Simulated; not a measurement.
Wanted: a high index at 1550 nm with the onset over 1.2 eV, as computed with an electronic-structure code, r2SCAN, independent particles, without spin-orbit coupling.

Which candidate fits best?
A. AgCl (Fm-3m)
B. SnSe (Pnma)
C. NaScSe2 (R-3m)
D. HfO2 (P2_1/c)
E. NaCl (Fm-3m)

B. SnSe: onset 1.33 eV, n(1550 nm) = 4.01, ε∞ 14.80/19.34/17.48; NaScSe2: onset 2.31 eV, n(1550 nm) = 2.73, ε∞ 7.21/6.00; HfO2: onset 5.15 eV, n(1550 nm) = 2.17, ε∞ 4.69/4.70/4.46; AgCl: onset 3.90 eV, n(1550 nm) = 2.21, ε∞ 4.82; NaCl: onset 5.94 eV, n(1550 nm) = 1.61, ε∞ 2.58. Onset means α over 10⁴ cm⁻¹ along the first axis, or the direct gap if that lies higher, at a semilocal gap, which is as a rule too small; an indirect gap lets a real crystal absorb weakly lower down.

Measured cost of this study's runs, whether or not they are used above, on shared hosts:

| run | level | formula | atoms | k-mesh | cutoff | dense mesh | hardware | wall time |
| --- | --- | --- | --- | --- | --- | --- | --- | --- |
| SCF and bands | PBE | NaScSe2 | 4 | 7×7×7 | 420 eV | – | 4 threads of Intel Xeon Platinum 8488C (Sapphire Rapids) | 2.6 s |
| SCF and optical response | r2SCAN | NaScSe2 | 4 | 7×7×7 | 500 eV | 8×8×8 | 4 threads of Intel Xeon Platinum 8488C (Sapphire Rapids) | 84 s |
| SCF and bands | PBE | HfO2 | 12 | 4×4×4 | 420 eV | – | 8 threads of Arm Neoverse V1 | 7.8 s |
| SCF and optical response | r2SCAN | HfO2 | 12 | 4×4×4 | 500 eV | 4×4×4 | 8 threads of Arm Neoverse V1 | 1.9 min |
| SCF and bands | PBE | AgCl | 2 | 7×7×7 | 420 eV | – | 4 threads of Intel Xeon Platinum 8488C (Sapphire Rapids) | 6.6 s |
| SCF and optical response | r2SCAN | AgCl | 2 | 7×7×7 | 500 eV | 8×8×8 | 4 threads of Intel Xeon Platinum 8488C (Sapphire Rapids) | 5.9 s |
| SCF and optical response | r2SCAN | SnSe | 8 | 2×5×5 | 500 eV | 4×6×6 | 4 threads of Arm Neoverse V1 | 10 min |
| SCF and bands | PBE | NaCl | 2 | 7×7×7 | 420 eV | – | 4 threads of Arm Neoverse V2 | 0.51 s |
| SCF and optical response | r2SCAN | NaCl | 2 | 7×7×7 | 500 eV | 8×8×8 | 4 threads of Arm Neoverse V2 | 4.8 s |
